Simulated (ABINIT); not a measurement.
**How the form of the self-energy moves the gap of CdTe (F-43m)**

How much does the gap of CdTe (F-43m) depend on the approximation to the self-energy?

Method: PBE and many-body steps on it, plane waves, in ABINIT 10.8.3.

**The experiments to reproduce.**

- Gap 1.32 ± 0.02 eV: direct optical gap from Tauc analysis, 2.5 h deposition; UV-vis diffuse reflectance; film (electrodeposited 2.5 h on FTO, nearly stoichiometric) (“Electrodeposition of CdTe Thin Films for Solar Energy Water Splitting”, 2020, pmc:7177234).

- Gap 1.592 eV: near-band-edge L1 bound-exciton energy extrapolated to 0 K (Varshni), slightly below the true gap; temperature-dependent photoluminescence; 0 K; bulk crystal (vertical Bridgman single crystal) (“Photoluminescence characteristics of Cd1-xMnxTe single crystals grown by the vertical Bridgman method”, 2012, pmc:3275455).

- Gap 1.48 ± 0.02 eV: direct optical gap from Tauc analysis, 1.5 h deposition; UV-vis diffuse reflectance; film (electrodeposited 1.5 h on FTO, Te-rich) (“Electrodeposition of CdTe Thin Films for Solar Energy Water Splitting”, 2020, pmc:7177234).

## 1. The structure

Symmetry: F-43m, No. 216, cubic system. Conventional cell: a = 6.480 Å, b = 6.480 Å, c = 6.480 Å, α = 90.00°, β = 90.00°, γ = 90.00°. Nearest to Cd lie 4 Te at 2.81 Å. Nearest to Te lie 4 Cd at 2.81 Å. Farther neighbours and most contacts between anions are not listed.

The cell and positions come from the Crystallography Open Database and are kept as given unless a step says otherwise. Spin-orbit coupling is left out unless a step names it.

## 2. Empty states on the mesh, 4×4×4 mesh, 243 bands

This step: ABINIT 10.8.3; DFT, PBE, plane waves, norm-conserving pseudopotentials.

The sums over transitions need many empty states on a uniform mesh; this step solves for them.

run.abi reads:

```
acell 3*1.0 Angstrom
rprim 
  0.000000000000 3.240000000000 3.240000000000
  3.240000000000 0.000000000000 3.240000000000
  3.240000000000 3.240000000000 0.000000000000
ntypat 2
znucl 48 52
natom 2
typat 1 2
xred 
  0.000000000000 0.000000000000 0.000000000000
  0.250000000000 0.250000000000 0.250000000000
pp_dirpath "pseudos"
pseudos "Cd.upf, Te.upf"
ecut 47
ngkpt 4 4 4
nshiftk 1
shiftk 0 0 0
kptopt 1
chksymbreak 0
iscf -2
irdden 1
istwfk *1
nband 243
nbdbuf 22
tolwfr 1e-09
nstep 60
prtvol 0
indata_prefix "in"
outdata_prefix "out"
tmpdata_prefix "tmp"
```

On the command line:

```bash
$ OMP_NUM_THREADS=1 mpirun -n 4 abinit run.abi > log
```

Numbers of over 12 decimals in the logs are rounded to 6 here.

Log:

```text
.Version 10.8.3 of ABINIT. v10.8.2 released Aug 2026.

 Symmetries : space group F-4 3 m (#216); Bravais cF (face-center cubic)
[... echo of the input left out ...]
== DATASET  1 ==================================================================
-   mpi_nproc: 4, omp_nthreads: 1 (-1 if OMP is not activated)

--- !DatasetInfo
iteration_state: {dtset: 1, }
dimensions: {natom: 2, nkpt: 8, mband: 243, nsppol: 1, nspinor: 1, nspden: 1, mpw: 7120, }
cutoff_energies: {ecut:  47.0, pawecutdg:  -1.0, }
[...]
4.45731    4.45731    4.47897    4.48463    4.48463    4.48463    4.48882    4.48882
   4.50738    4.50738    4.50738    4.52006    4.52437    4.52437    4.52438    4.53464
   4.54388    4.54389    4.61297
 prteigrs : prtvol=0 or 1, do not print more k-points.

== END DATASET(S) ==============================================================
================================================================================

 -outvars: echo values of variables after computation  --------
            nband         243
             nkpt           8
          spgroup         216
 [... the other variables as echoed above ...]

 Calculation completed.
```

It took 3.8 min on 4 MPI ranks of Arm Neoverse V1, shared host; peak memory 0.59 GiB.

This step gave:

```
gap                                                           : 0.7714 eV
k of the valence top                                          : 0, 0, 0
k of the conduction bottom                                    : 0, 0, 0
least direct gap                                              : 0.7714 eV
k points computed                                             : 8
lowest point of the top converged band, above the valence top : 111.6238 eV
```

On this mesh the gap is 0.771 eV.

The density comes from a self-consistent run that is not shown.

## 3. Screening, 4×4×4 mesh, 221 bands, screening to 190.5 eV

The RPA dielectric matrix is built and inverted for each q.

This step: RPA screening on PBE, plane waves, norm-conserving pseudopotentials.

run.abi: that of step 2 with these lines changed.

```diff
@@ -20,10 +20,11 @@
 chksymbreak 0
-iscf -2
-irdden 1
 istwfk *1
-nband 243
-nbdbuf 22
-tolwfr 1e-09
-nstep 60
-prtvol 0
+occopt 1
+irdwfk 1
+optdriver 3
+nband 221
+ecuteps 7
+inclvkb 2
+awtr 1
+symchi 1
 indata_prefix "in"
```

Log:

```text
.Version 10.8.3 of ABINIT. v10.8.2 released Aug 2026.

 Symmetries : space group F-4 3 m (#216); Bravais cF (face-center cubic)
[... echo of the input left out ...]
== DATASET  1 ==================================================================
-   mpi_nproc: 4, omp_nthreads: 1 (-1 if OMP is not activated)

--- !DatasetInfo
iteration_state: {dtset: 1, }
dimensions: {natom: 2, nkpt: 8, mband: 221, nsppol: 1, nspinor: 1, nspden: 1, mpw: 7120, }
cutoff_energies: {ecut:  47.0, pawecutdg:  -1.0, }
electrons: {nelect:   3.60000000E+01, charge:   0.00000000E+00, occopt:   1.00000000E+00, tsmear:   1.00000000E-02, }

 SCREENING: Calculation of the susceptibility and dielectric matrices

 Based on a program developped by R.W. Godby, V. Olevano, G. Onida, and L. Reining.
 Incorporated in ABINIT by V. Olevano, G.-M. Rignanese, and M. Torrent.
.Using double precision arithmetic ; gwpc =  8

[... cell and pseudopotentials left out ...]
--------------------------------------------------------------------------------

 ==== K-mesh for the wavefunctions ====
 Number of points in the irreducible wedge :     8
[... list of points left out ...]
 Together with 24 symmetry operations and time-reversal symmetry
 yields    64 points in the full Brillouin Zone.

 ==== Q-mesh for the screening function ====
 Number of points in the irreducible wedge :     8
[... list of points left out ...]
 Together with 24 symmetry operations and time-reversal symmetry
 yields    64 points in the full Brillouin Zone.

 setmesh: FFT mesh size selected  =    40x   40x   40
          total number of points  =        64000

 vcoul_init : cutoff-mode = AUXILIARY_FUNCTION
 q-points for optical limit:   1
     1)      0.000010    0.000020    0.000030

- screening: taking advantage of time-reversal symmetry
- Maximum band index for partially occupied states nbvw = 18
- Remaining bands to be divided among processors   nbcw = 203
- Number of bands treated by each node ~50

 Number of electrons calculated from density =   36.0000; Expected =   36.0000
 average of density, n =  0.078423
 r_s =    1.4493
 omega_plasma =   27.0132 [eV]

 calculating chi0 at frequencies [eV] :
  1    0.000000E+00    0.000000E+00
  2    0.000000E+00    2.701320E+01

--------------------------------------------------------------------------------
  q-point number  1        q = ( 0.000000, 0.000000, 0.000000) [r.l.u.]
--------------------------------------------------------------------------------
[... chi0 elements left out ...]
 For q-point:  0.000010 0.000020 0.000030
  dielectric constant =  28.4899
  dielectric constant without local fields =  29.8335

  Average fulfillment of the sum rule on Im[epsilon] for q-point    1 :     88.17  [%]
[... wings left out ...]
  q-point number  2        q = ( 0.250000, 0.000000, 0.000000) [r.l.u.]
--------------------------------------------------------------------------------
[... chi0 elements left out ...]
  Average fulfillment of the sum rule on Im[epsilon] for q-point    2 :    103.60  [%]

 [... 6 further q-points ...]
```

The job ended after 4.5 min (4 MPI ranks; peak memory 2.9 GiB; 18 min of CPU time).

This step gave:

* ε∞ with local fields, on this mesh, along the program's q direction: 28.49
* the same without local fields: 29.83
* plasma frequency: 27.01 eV
* plane waves in the screening matrix: 411

Local fields lower ε∞ by 5 %.

## 4. G0W0, Godby-Needs plasmon pole

The self-energy is evaluated for the states that the input lists, and the levels follow from it, in one-shot runs by the linearised quasiparticle equation.

This step: G0W0 on PBE, plane waves, norm-conserving pseudopotentials.

run.abi: that of step 3 with these lines changed.

```diff
@@ -23,8 +23,15 @@
 irdwfk 1
-optdriver 3
+optdriver 4
 nband 221
+gwcalctyp 0
+ecutsigx 47
+symsigma 1
+nkptgw 1
+kptgw 
+  0.0000000000 0.0000000000 0.0000000000
+bdgw 
+  16 22
 ecuteps 7
-inclvkb 2
-awtr 1
-symchi 1
+irdscr 1
+ppmodel 1
 indata_prefix "in"
```

Log:

```text
.Version 10.8.3 of ABINIT. v10.8.2 released Aug 2026.

 Symmetries : space group F-4 3 m (#216); Bravais cF (face-center cubic)
[... echo of the input left out ...]
== DATASET  1 ==================================================================
-   mpi_nproc: 4, omp_nthreads: 1 (-1 if OMP is not activated)

--- !DatasetInfo
iteration_state: {dtset: 1, }
dimensions: {natom: 2, nkpt: 8, mband: 221, nsppol: 1, nspinor: 1, nspden: 1, mpw: 7120, }
cutoff_energies: {ecut:  47.0, pawecutdg:  -1.0, }
electrons: {nelect:   3.60000000E+01, charge:   0.00000000E+00, occopt:   1.00000000E+00, tsmear:   1.00000000E-02, }

 SIGMA: Calculation of the GW corrections

 Based on a program developped by R.W. Godby, V. Olevano, G. Onida, and L. Reining.
 Incorporated in ABINIT by V. Olevano, G.-M. Rignanese, and M. Torrent.
.Using double precision arithmetic ; gwpc =  8

[... cell and pseudopotentials left out ...]
--------------------------------------------------------------------------------

 ==== K-mesh for the wavefunctions ====
 Number of points in the irreducible wedge :     8
[... list of points left out ...]
 Together with 24 symmetry operations and time-reversal symmetry
 yields    64 points in the full Brillouin Zone.

 ==== Q-mesh for screening function ====
 Number of points in the irreducible wedge :     8
[... list of points left out ...]
 Together with 24 symmetry operations and time-reversal symmetry
 yields    64 points in the full Brillouin Zone.

 vcoul_init : cutoff-mode = AUXILIARY_FUNCTION
 q-points for optical limit:   1
     1)      0.000010    0.000020    0.000030
 setmesh: FFT mesh size selected  =    54x   54x   54
          total number of points  =       157464

 Number of electrons calculated from density =   36.0000; Expected =   36.0000
 average of density, n =  0.078423
 r_s =    1.4493
 omega_plasma =   27.0132 [eV]

 === KS Band Gaps ===
  >>>> For spin  1
   Minimum direct gap =   0.7713 [eV], located at k-point      :   0.0000  0.0000  0.0000
   Fundamental gap    =   0.7713 [eV], Top of valence bands at :   0.0000  0.0000  0.0000
                                       Bottom of conduction at :   0.0000  0.0000  0.0000
 SIGMA fundamental parameters:
 PLASMON POLE MODEL  1
 number of plane-waves for SigmaX                 7119
 number of plane-waves for SigmaC and W            411
 number of plane-waves for wavefunctions          7119
 number of bands                                   221
 number of independent spin polarizations            1
 number of spinorial components                      1
 number of k-points in IBZ                           8
 number of q-points in IBZ                           8
 number of symmetry operations                      24
 number of k-points in BZ                           64
 number of q-points in BZ                           64
 number of frequencies for dSigma/dE                 9
 frequency step for dSigma/dE [eV]                0.25
 number of omega for Sigma on real axis              0
 max omega for Sigma on real axis  [eV]           0.00
 zcut for avoiding poles [eV]                     0.10

 EPSILON^-1 parameters (SCR file):
 dimension of the eps^-1 matrix on file            411
 dimension of the eps^-1 matrix used               411
 number of plane-waves for wavefunctions          7119
 number of bands                                   221
 number of q-points in IBZ                           8
 number of frequencies                               2
 number of real frequencies                          1
 number of imag frequencies                          1

 matrix elements of self-energy operator (all in [eV])

 Perturbative Calculation

--- !SelfEnergy_ee
iteration_state: {dtset: 1, }
kpoint     : [   0.000,    0.000,    0.000, ]
spin       : 1
KS_gap     :    0.771
QP_gap     :    1.858
Delta_QP_KS:    1.086
data: !SigmaeeData |
     Band     E0 <VxcDFT>   SigX SigC(E0)      Z dSigC/dE  Sig(E)    E-E0       E
       16   4.101 -13.619 -16.526   1.514   0.795  -0.258 -14.727  -1.107   2.994
       17   4.101 -13.619 -16.526   1.514   0.795  -0.258 -14.727  -1.107   2.994
       18   4.101 -13.619 -16.526   1.514   0.795  -0.258 -14.727  -1.107   2.994
       19   4.872 -11.612  -7.991  -3.647   0.807  -0.239 -11.633  -0.021   4.851
       20   8.727  -9.965  -5.612  -4.154   0.807  -0.239  -9.804   0.161   8.888
       21   8.727  -9.965  -5.612  -4.154   0.807  -0.239  -9.804   0.161   8.888
       22   8.727  -9.965  -5.612  -4.154   0.807  -0.239  -9.804   0.161   8.888

== END DATASET(S) ==============================================================
================================================================================

 -outvars: echo values of variables after computation  --------
           etotal      0.0000000000E+00
            nband         221
             nkpt           8
          spgroup         216
 [... the other variables as echoed above ...]

 Calculation completed.
```

Wall time 30 s (4 MPI ranks); peak memory 2.7 GiB.

Numbers from this step:

| Item | Value |
| --- | --- |
| G0W0 gap on the points computed | 1.857 eV |
| starting gap on the mesh | 0.7714 eV |
| k of the valence top | 0, 0, 0 |
| k of the conduction bottom | 0, 0, 0 |
| Z at the valence top | 0.795 |
| Z at the conduction bottom | 0.807 |
| least direct G0W0 gap on the computed points | 1.857 eV |

The gap on the mesh goes from 0.77 eV to 1.86 eV, a correction of +1.09 eV.

## 5. G0W0, Hybertsen-Louie plasmon pole

run.abi: that of step 4 with these lines changed.

```diff
@@ -35,3 +35,3 @@
 irdscr 1
-ppmodel 1
+ppmodel 2
 indata_prefix "in"
```

Log:

```text
.Version 10.8.3 of ABINIT. v10.8.2 released Aug 2026.

 Symmetries : space group F-4 3 m (#216); Bravais cF (face-center cubic)
[... echo of the input left out ...]
== DATASET  1 ==================================================================
-   mpi_nproc: 4, omp_nthreads: 1 (-1 if OMP is not activated)

--- !DatasetInfo
iteration_state: {dtset: 1, }
dimensions: {natom: 2, nkpt: 8, mband: 221, nsppol: 1, nspinor: 1, nspden: 1, mpw: 7120, }
cutoff_energies: {ecut:  47.0, pawecutdg:  -1.0, }
electrons: {nelect:   3.60000000E+01, charge:   0.00000000E+00, occopt:   1.00000000E+00, tsmear:   1.00000000E-02, }

 SIGMA: Calculation of the GW corrections

 Based on a program developped by R.W. Godby, V. Olevano, G. Onida, and L. Reining.
 Incorporated in ABINIT by V. Olevano, G.-M. Rignanese, and M. Torrent.
.Using double precision arithmetic ; gwpc =  8

[... cell and pseudopotentials left out ...]
--------------------------------------------------------------------------------

 ==== K-mesh for the wavefunctions ====
 Number of points in the irreducible wedge :     8
[... list of points left out ...]
 Together with 24 symmetry operations and time-reversal symmetry
 yields    64 points in the full Brillouin Zone.

 ==== Q-mesh for screening function ====
 Number of points in the irreducible wedge :     8
[... list of points left out ...]
 Together with 24 symmetry operations and time-reversal symmetry
 yields    64 points in the full Brillouin Zone.

 vcoul_init : cutoff-mode = AUXILIARY_FUNCTION
 q-points for optical limit:   1
     1)      0.000010    0.000020    0.000030
 setmesh: FFT mesh size selected  =    54x   54x   54
          total number of points  =       157464

 Number of electrons calculated from density =   36.0000; Expected =   36.0000
[...]
number of q-points in BZ                           64
 number of frequencies for dSigma/dE                 9
 frequency step for dSigma/dE [eV]                0.25
 number of omega for Sigma on real axis              0
 max omega for Sigma on real axis  [eV]           0.00
 zcut for avoiding poles [eV]                     0.10

 EPSILON^-1 parameters (SCR file):
 dimension of the eps^-1 matrix on file            411
 dimension of the eps^-1 matrix used               411
 number of plane-waves for wavefunctions          7119
 number of bands                                   221
 number of q-points in IBZ                           8
 number of frequencies                               2
 number of real frequencies                          1
 number of imag frequencies                          1

 matrix elements of self-energy operator (all in [eV])

 Perturbative Calculation

--- !SelfEnergy_ee
iteration_state: {dtset: 1, }
kpoint     : [   0.000,    0.000,    0.000, ]
spin       : 1
KS_gap     :    0.771
QP_gap     :    1.867
Delta_QP_KS:    1.096
data: !SigmaeeData |
     Band     E0 <VxcDFT>   SigX SigC(E0)      Z dSigC/dE  Sig(E)    E-E0       E
       16   4.101 -13.619 -16.526   1.124   0.855  -0.169 -15.145  -1.525   2.576
       17   4.101 -13.619 -16.526   1.124   0.855  -0.169 -15.145  -1.525   2.576
       18   4.101 -13.619 -16.526   1.124   0.855  -0.169 -15.145  -1.525   2.576
       19   4.872 -11.612  -7.991  -4.119   0.862  -0.160 -12.041  -0.429   4.443
       20   8.727  -9.965  -5.612  -4.517   0.863  -0.159 -10.106  -0.141   8.586
       21   8.727  -9.965  -5.612  -4.517   0.863  -0.159 -10.106  -0.141   8.586
       22   8.727  -9.965  -5.612  -4.517   0.863  -0.159 -10.106  -0.141   8.586

== END DATASET(S) ==============================================================
================================================================================

 -outvars: echo values of variables after computation  --------
           etotal      0.0000000000E+00
            nband         221
             nkpt           8
          spgroup         216
 [... the other variables as echoed above ...]

 Calculation completed.
```

It took 30 s on 4 MPI ranks; peak memory 2.5 GiB.

This step gave:

| Quantity | Value |
| --- | --- |
| G0W0 gap on the points computed | 1.867 eV |
| starting gap on the mesh | 0.7714 eV |
| k of the valence top | 0, 0, 0 |
| k of the conduction bottom | 0, 0, 0 |
| Z at the valence top | 0.855 |
| Z at the conduction bottom | 0.862 |
| least direct G0W0 gap on the computed points | 1.867 eV |

Against G0W0 in ABINIT (4×4×4 mesh, 221 bands, screening to 190.5 eV, Godby-Needs plasmon pole), the gap moves by +0.010 eV.

## 6. G0W0, von der Linden-Horsch plasmon pole

run.abi: that of step 5 with these lines changed.

```diff
@@ -35,3 +35,3 @@
 irdscr 1
-ppmodel 2
+ppmodel 3
 indata_prefix "in"
```

Log:

```text
.Version 10.8.3 of ABINIT. v10.8.2 released Aug 2026.

 Symmetries : space group F-4 3 m (#216); Bravais cF (face-center cubic)
[... echo of the input left out ...]
== DATASET  1 ==================================================================
-   mpi_nproc: 4, omp_nthreads: 1 (-1 if OMP is not activated)

--- !DatasetInfo
iteration_state: {dtset: 1, }
dimensions: {natom: 2, nkpt: 8, mband: 221, nsppol: 1, nspinor: 1, nspden: 1, mpw: 7120, }
cutoff_energies: {ecut:  47.0, pawecutdg:  -1.0, }
[...]
20   8.727  -9.965  -5.612  -4.700   0.881  -0.135 -10.271  -0.305   8.422
       21   8.727  -9.965  -5.612  -4.700   0.881  -0.135 -10.271  -0.305   8.422
       22   8.727  -9.965  -5.612  -4.700   0.881  -0.135 -10.271  -0.305   8.422

== END DATASET(S) ==============================================================
================================================================================

 -outvars: echo values of variables after computation  --------
           etotal      0.0000000000E+00
            nband         221
             nkpt           8
          spgroup         216
 [... the other variables as echoed above ...]

 Calculation completed.
```

Elapsed: 15 s, on 4 MPI ranks; peak memory 1.9 GiB; 60 s of CPU time.

This step gave:

```yaml
g0w0_gap_on_the_points_computed: 1.828 eV
starting_gap_on_the_mesh: 0.7714 eV
k_of_the_valence_top: 0, 0, 0
k_of_the_conduction_bottom: 0, 0, 0
least_direct_g0w0_gap_on_the_computed_points: 1.828 eV
```

Against G0W0 in ABINIT (4×4×4 mesh, 221 bands, screening to 190.5 eV, Godby-Needs plasmon pole), the gap moves by −0.029 eV.

(Part 1 of 2 ends here.)

[Paths, hosts, dates, memory and timing lines, banners, echoed tables and standing remarks are left out of the program output.]

[Logs are printed without paths, hosts, clocks, repeated set-up lines and the standing remarks that a program may print on its own settings, such as how far it seeks lower states.]

[Runs of the session that timed out or met a known fault of the program may be left out.]

[Hosts, paths, dates, database ids (printed as entryN), source tags and the programs' standing remarks are cut or masked in the printed files.]

[G0W0 gaps are taken among the corrected bands and points alone; a level outside them can change the order at an edge.]

[Where the unnamed code stands beside ABINIT at settings called matched, ABINIT's density can come from a denser mesh and the files from another edition; pairs whose starting gaps differed by over 0.03 eV were left out, so agreement reads better than it is.]
